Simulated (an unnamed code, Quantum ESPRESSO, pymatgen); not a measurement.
# LiNbO3: relaxed cells against the measured structure, part 2 of 2

A determination of LiNbO3 (doi:10.1107/S0108768193012820, 1994; from the Crystallography Open Database) has the symmetry R3c by its coordinates and, in the standard setting, a = 5.1513 Å, c = 13.8654 Å, at 300 K. Of 4 other database entries left by a screen for date, conditions and known doubts (one for each paper, copies merged, outliers from papers on other subjects dropped), 4 agree within 0.3 % on the edges; their volumes differ by -0.6 to 0.0 %. The database also has entries of this formula in R-3c and R-3, which weren't examined. The runs start from another database entry of the same phase, not among these (a = 5.1516 Å, c = 13.8690 Å). The calculations give a static lattice, without the thermal and zero-point expansion that the measured cell holds, so a cell somewhat smaller than measured can be the better one. How near does each level of theory come, and at what cost?

Plane-wave DFT relaxations.

So far, conv a (Å): step 2 (PBE, the base run) 5.19; step 3 (PBEsol) 5.13.

## (4) r2SCAN

Level of this step: DFT, r2SCAN, plane waves, PAW files of the set soft_1, scalar-relativistic, no spin, cell and ions relaxed at zero pressure, no thermal or zero-point expansion; PAW set soft_1 (unnamed code).

One rung up, r2SCAN tells covalent, metallic and weak bonds apart. The cutoff is 500 eV.

input.yaml reads:

```yaml
crystal:
  lattice:
    - [2.5758, 1.4871388234, 4.623]
    - [-2.5758, 1.4871388234, 4.623]
    - [0.0, -2.9742776468, 4.623]
  atoms:
    - { symbol: Li, position: [0.2815, 0.2815, 0.2815] }
    - { symbol: Li, position: [0.7815, 0.7815, 0.7815] }
    - { symbol: Nb, position: [5.5e-05, 5.5e-05, 5.5e-05] }
    - { symbol: Nb, position: [0.500055, 0.500055, 0.500055] }
    - { symbol: O, position: [0.11231, 0.35836, 0.71959] }
    - { symbol: O, position: [0.71959, 0.11231, 0.35836] }
    - { symbol: O, position: [0.35836, 0.71959, 0.11231] }
    - { symbol: O, position: [0.21959, 0.85836, 0.61231] }
    - { symbol: O, position: [0.85836, 0.61231, 0.21959] }
    - { symbol: O, position: [0.61231, 0.21959, 0.85836] }
kpoints:
  mp_grid: { grid: [6, 6, 6] }
scf:
  occupations: { method: fermi_dirac, width: 0.05 }
hamiltonian:
  xc: r2scan
  pseudopotentials: { kind: paw, paw: { folder: soft_1 } }
relax:
  f_tol: 0.01
  max_steps: 60
  cell: { stress_tol: 0.02 }
output:
  forces: true
  stress: true
```

Started as:

```
> dft run input.yaml --threads 8 --pin off --max-ram 16384MiB --backend cpu --events-out ev --progress --plain --runs-dir out
```

Numbers of over 12 decimals in the logs are rounded to 6 here.

What it wrote:

```text
[...]
Crystal: 10 atoms, lattice volume = 106.252 Å³
Basis set: ecut = 500 eV, 2681 PW (Γ), exchange–correlation on 180×180×180 points (64 copies of the dense FFT grid, shifted against one another)
Bands: 44, of which v1, the nominal top of the filled ones, is band 34 counted from 1 (33 counted from 0)
Symmetry: 6 space group operations
[...]
- { symbol: Nb, position: [0.000219878, 0.000219878, 0.000219878] }
    - { symbol: Nb, position: [0.500220, 0.500220, 0.500220] }
    - { symbol: O, position: [0.107776, 0.362056, 0.719582] }
    - { symbol: O, position: [0.719582, 0.107776, 0.362056] }
    - { symbol: O, position: [0.362056, 0.719582, 0.107776] }
    - { symbol: O, position: [0.219582, 0.862056, 0.607776] }
    - { symbol: O, position: [0.862056, 0.607776, 0.219582] }
    - { symbol: O, position: [0.607776, 0.219582, 0.862056] }
[key lines of the parts left out:]
SCF converged after 5 iterations
Free energy (F): -12961.453428 eV
Fermi energy:    8.897445 eV
P = ⅓ Tr σ = 0.0002 GPa (0.002 kbar)
```

Elapsed: 21 s, on 8 threads of Arm Neoverse V2, shared host; peak memory 0.87 GiB; 2.6 min of CPU time.

The PAW files were generated with PBE; the program regenerates their frozen core for this functional.

Conventional cell: a = 5.1369 Å (-0.28 %), c = 13.8869 Å (+0.16 %); volume 10.578 Å³ an atom.

r2SCAN: volume error -0.4 %, against +2.6 % for PBE; the edges move by 1.02 % at most.

## (5) PBE (QE, GBRV)

PBE is run once more in Quantum ESPRESSO, as an independent check.

pw.in reads:

```
&control
  calculation = 'vc-relax'
  pseudo_dir = './'
  outdir = './tmp'
  disk_io = 'none'
  tstress = .true.
  tprnfor = .true.
  forc_conv_thr = 3.89e-04
  etot_conv_thr = 1.0e-4
  nstep = 60
/
&system
  ibrav = 0
  nat = 10
  ntyp = 3
  ecutwfc = 40
  ecutrho = 240
  occupations = 'smearing'
  smearing = 'fd'
  degauss = 0.00367
/
&electrons
  conv_thr = 5.0e-08
  mixing_beta = 0.4
  electron_maxstep = 120
/
&ions
/
&cell
  press_conv_thr = 0.15
/
ATOMIC_SPECIES
  Li 6.940 li_pbe_v1.4.uspp.F.UPF
  Nb 92.906 nb_pbe_v1.uspp.F.UPF
  O 15.999 o_pbe_v1.2.uspp.F.UPF
CELL_PARAMETERS angstrom
  2.57580000 1.48713882 4.62300000
  -2.57580000 1.48713882 4.62300000
  0.00000000 -2.97427765 4.62300000
ATOMIC_POSITIONS crystal
  Li 0.28150000 0.28150000 0.28150000
  Li 0.78150000 0.78150000 0.78150000
  Nb 0.00005500 0.00005500 0.00005500
  Nb 0.50005500 0.50005500 0.50005500
  O 0.11231000 0.35836000 0.71959000
  O 0.71959000 0.11231000 0.35836000
  O 0.35836000 0.71959000 0.11231000
  O 0.21959000 0.85836000 0.61231000
  O 0.85836000 0.61231000 0.21959000
  O 0.61231000 0.21959000 0.85836000
K_POINTS automatic
  6 6 6 0 0 0
```

Started as:

```
> OMP_NUM_THREADS=1 mpirun -n 8 pw.x -nk 8 -in pw.in > pw.x.log
```

What it wrote:

```text
Program PWSCF v.7.5 starts

     This program is part of the open-source Quantum ESPRESSO suite
     for quantum simulation of materials; please cite
         "P. Giannozzi et al., J. Phys.:Condens. Matter 21 395502 (2009);
         "P. Giannozzi et al., J. Phys.:Condens. Matter 29 465901 (2017);
         "P. Giannozzi et al., J. Chem. Phys. 152 154105 (2020);
          URL
     in publications or presentations arising from this work. More details at

[...]
-0.00000000   0.00000217   0.00000000           -0.00        0.32        0.00
  -0.00000000   0.00000000   0.00000238           -0.00        0.00        0.35

     Message from routine punch:
     Nothing written, as per user request (disk_io='none')

     [... timings left out ...]
=------------------------------------------------------------------------------=
   JOB DONE.
=------------------------------------------------------------------------------=
[key lines of the parts left out:]
!    total energy              =    -459.63115220 Ry
the Fermi energy is     8.4619 ev
convergence has been achieved in  13 iterations
```

Conventional cell: a = 5.1912 Å (+0.77 %), c = 14.0169 Å (+1.09 %); volume 10.904 Å³ an atom.

PBE (QE, GBRV): volume error +2.7 %, against +2.6 % for PBE; the edges move by 0.03 % at most.

## (6) PBE-D3(BJ)

Semilocal functionals miss long-range dispersion, so an attractive term is added, which should shrink the cell.

input.yaml: that of step 4 with these lines changed.

```diff
@@ -21,4 +21,5 @@
 hamiltonian:
-  xc: r2scan
+  xc: pbe
   pseudopotentials: { kind: paw, paw: { folder: soft_1 } }
+  dispersion: d3bj
 relax:
```

Started as:

```
> dft run input.yaml --threads 8 --pin off --max-ram 16384MiB --backend cpu --events-out ev --progress --plain --runs-dir out
```

What it wrote:

```text
[...]
Crystal: 10 atoms, lattice volume = 106.252 Å³
Basis set: ecut = 420 eV, 2091 PW (Γ), exchange–correlation on 80×80×80 points (8 copies of the dense FFT grid, shifted against one another)
Bands: 44, of which v1, the nominal top of the filled ones, is band 34 counted from 1 (33 counted from 0)
Symmetry: 6 space group operations
[...]
- { symbol: Nb, position: [0.000175141, 0.000175141, 0.000175141] }
    - { symbol: Nb, position: [0.500175, 0.500175, 0.500175] }
    - { symbol: O, position: [0.105502, 0.364888, 0.719520] }
    - { symbol: O, position: [0.719520, 0.105502, 0.364888] }
    - { symbol: O, position: [0.364888, 0.719520, 0.105502] }
    - { symbol: O, position: [0.219520, 0.864888, 0.605502] }
    - { symbol: O, position: [0.864888, 0.605502, 0.219520] }
    - { symbol: O, position: [0.605502, 0.219520, 0.864888] }
[key lines of the parts left out:]
SCF converged after 4 iterations
Free energy (F): -12931.834154 eV
Fermi energy:    9.089592 eV
P = ⅓ Tr σ = -0.0014 GPa (-0.014 kbar)
```

It took 16 s on 8 threads; peak memory 0.54 GiB; 1.9 min of CPU time.

Conventional cell: a = 5.1307 Å (-0.40 %), c = 13.8900 Å (+0.18 %); volume 10.555 Å³ an atom.

PBE-D3(BJ): volume error -0.6 %, against +2.6 % for PBE; the edges move by 1.14 % at most.

## (7) PBE-D4

Semilocal functionals miss long-range dispersion, so an attractive term is added, which should shrink the cell. D4 scales its coefficients with the atomic charges, which D3 doesn't.

input.yaml: that of step 6 with these lines changed.

```diff
@@ -23,3 +23,3 @@
   pseudopotentials: { kind: paw, paw: { folder: soft_1 } }
-  dispersion: d3bj
+  dispersion: d4
 relax:
```

What it wrote:

```text
[...]
Crystal: 10 atoms, lattice volume = 106.252 Å³
Basis set: ecut = 420 eV, 2091 PW (Γ), exchange–correlation on 80×80×80 points (8 copies of the dense FFT grid, shifted against one another)
Bands: 44, of which v1, the nominal top of the filled ones, is band 34 counted from 1 (33 counted from 0)
Symmetry: 6 space group operations
[...]
- { symbol: Nb, position: [0.000311933, 0.000311933, 0.000311933] }
    - { symbol: Nb, position: [0.500312, 0.500312, 0.500312] }
    - { symbol: O, position: [0.106827, 0.363176, 0.720461] }
    - { symbol: O, position: [0.720461, 0.106827, 0.363176] }
    - { symbol: O, position: [0.363176, 0.720461, 0.106827] }
    - { symbol: O, position: [0.220461, 0.863176, 0.606827] }
    - { symbol: O, position: [0.863176, 0.606827, 0.220461] }
    - { symbol: O, position: [0.606827, 0.220461, 0.863176] }
[key lines of the parts left out:]
SCF converged after 5 iterations
Free energy (F): -12931.152460 eV
Fermi energy:    8.987521 eV
P = ⅓ Tr σ = 0.0010 GPa (0.010 kbar)
```

Run time: 13 s. Hardware: 8 threads; peak memory 0.54 GiB.

Conventional cell: a = 5.1455 Å (-0.11 %), c = 13.9208 Å (+0.40 %); volume 10.639 Å³ an atom.

PBE-D4: volume error +0.2 %, against +2.6 % for PBE; the edges move by 0.85 % at most.

## (8) r2SCAN+rVV10

Semilocal functionals miss long-range dispersion, so an attractive term is added, which should shrink the cell. rVV10 is a nonlocal functional of the density, not a sum over atom pairs. The cutoff is 500 eV.

input.yaml: that of step 7 with these lines changed.

```diff
@@ -21,5 +21,5 @@
 hamiltonian:
-  xc: pbe
+  xc: r2scan
   pseudopotentials: { kind: paw, paw: { folder: soft_1 } }
-  dispersion: d4
+  dispersion: rvv10
 relax:
```

What it wrote:

```text
[...]
Crystal: 10 atoms, lattice volume = 106.252 Å³
Basis set: ecut = 500 eV, 2681 PW (Γ), exchange–correlation on 180×180×180 points (64 copies of the dense FFT grid, shifted against one another)
Bands: 44, of which v1, the nominal top of the filled ones, is band 34 counted from 1 (33 counted from 0)
Symmetry: 6 space group operations
[...]
- { symbol: Nb, position: [0.500058, 0.500058, 0.500058] }
    - { symbol: O, position: [0.105786, 0.364891, 0.718798] }
    - { symbol: O, position: [0.718798, 0.105786, 0.364891] }
    - { symbol: O, position: [0.364891, 0.718798, 0.105786] }
    - { symbol: O, position: [0.218798, 0.864891, 0.605786] }
    - { symbol: O, position: [0.864891, 0.605786, 0.218798] }
    - { symbol: O, position: [0.605786, 0.218798, 0.864891] }
[key lines of the parts left out:]
SCF converged after 6 iterations
Free energy (F): -12956.688894 eV
Fermi energy:    9.032451 eV
P = ⅓ Tr σ = 0.0059 GPa (0.059 kbar)
```

It took 31 s on 8 threads; peak memory 0.9 GiB.

Conventional cell: a = 5.1155 Å (-0.70 %), c = 13.8409 Å (-0.18 %); volume 10.455 Å³ an atom.

r2SCAN+rVV10: volume error -1.6 %, against -0.4 % for r2SCAN; the edges move by 0.42 % at most.

## (9) Side by side

| run | Δa (%) | Δc (%) | c/a | ΔV (%) | largest atom shift from the start (Å) | wall time |
| --- | --- | --- | --- | --- | --- | --- |
| PBE | +0.75 | +1.09 | 2.7007 | +2.6 | 0.009 | 17 s |
| PBEsol | -0.33 | -0.28 | 2.6931 | -0.9 | 0.012 | 13 s |
| r2SCAN | -0.28 | +0.16 | 2.7034 | -0.4 | 0.022 | 21 s |
| PBE (QE, GBRV) | +0.77 | +1.09 | 2.7001 | +2.7 | 0.009 | – |
| PBE-D3(BJ) | -0.40 | +0.18 | 2.7072 | -0.6 | 0.034 | 16 s |
| PBE-D4 | -0.11 | +0.40 | 2.7055 | +0.2 | 0.027 | 13 s |
| r2SCAN+rVV10 | -0.70 | -0.18 | 2.7057 | -1.6 | 0.034 | 31 s |

The measured c/a is 2.6916. Shifts are changes of fractional coordinates times the final cell. The unnamed code times are on 8 threads of Arm Neoverse V2, shared host.

## (10) What came out

| Property | Result |
| --- | --- |
| measured volume | 10.621 Å³ an atom |
| range over the levels shown, base settings | -1.6 to +2.6 % |
| a, PBE-D4 | 5.1455 Å (measured 5.1513 Å) |
| c, PBE-D4 | 13.9208 Å (measured 13.8654 Å) |

In words: Among the levels shown here at base settings, second runs of a level in another program or with other potentials apart, nearest the measured volume is PBE-D4 (+0.2 %) and furthest PBE (+2.6 %). Thermal and zero-point motion add to the measured volume, from a few tenths of a percent in stiff or open networks to a few percent in soft salts, soft metals and crystals of the lightest elements, and a static lattice lacks it, so the fair target lies somewhat below the measured value, by an amount that wasn't calculated. The other entries differ from the reference by up to 0.6 % in volume. The order among levels that lie close together is therefore not settled, and convergence was looked at for the base level at most. Dispersion changes the volume by -3.2 points in PBE-D3(BJ), -2.4 points in PBE-D4 and -1.2 points in r2SCAN+rVV10. PBE (QE, GBRV) lands +0.1 points from the PBE run in the unnamed code; its own cutoff and mesh weren't tested. Entries of lower symmetry may be the phase that is stable on cooling, which a static calculation would prefer. Among the unnamed-code levels shown, wall times run from 13 s (PBE-D4) to 31 s (r2SCAN+rVV10); they depend on the number of relaxation steps and on a shared host as well as on the functional. The series held 17 more runs that this account leaves out, of which 6 used unsound settings on purpose. Further levels at base settings are among them, so «nearest», «furthest» and the ranges hold for the levels shown alone.

[Logs are printed without paths, hosts, clocks, repeated set-up lines and the standing remarks that a program may print on its own settings, such as how far it seeks lower states.]

[Hosts, paths, dates, database ids (printed as entryN), source tags and the programs' standing remarks are cut or masked in the printed files.]

[Quantum ESPRESSO's closing line is left out.]
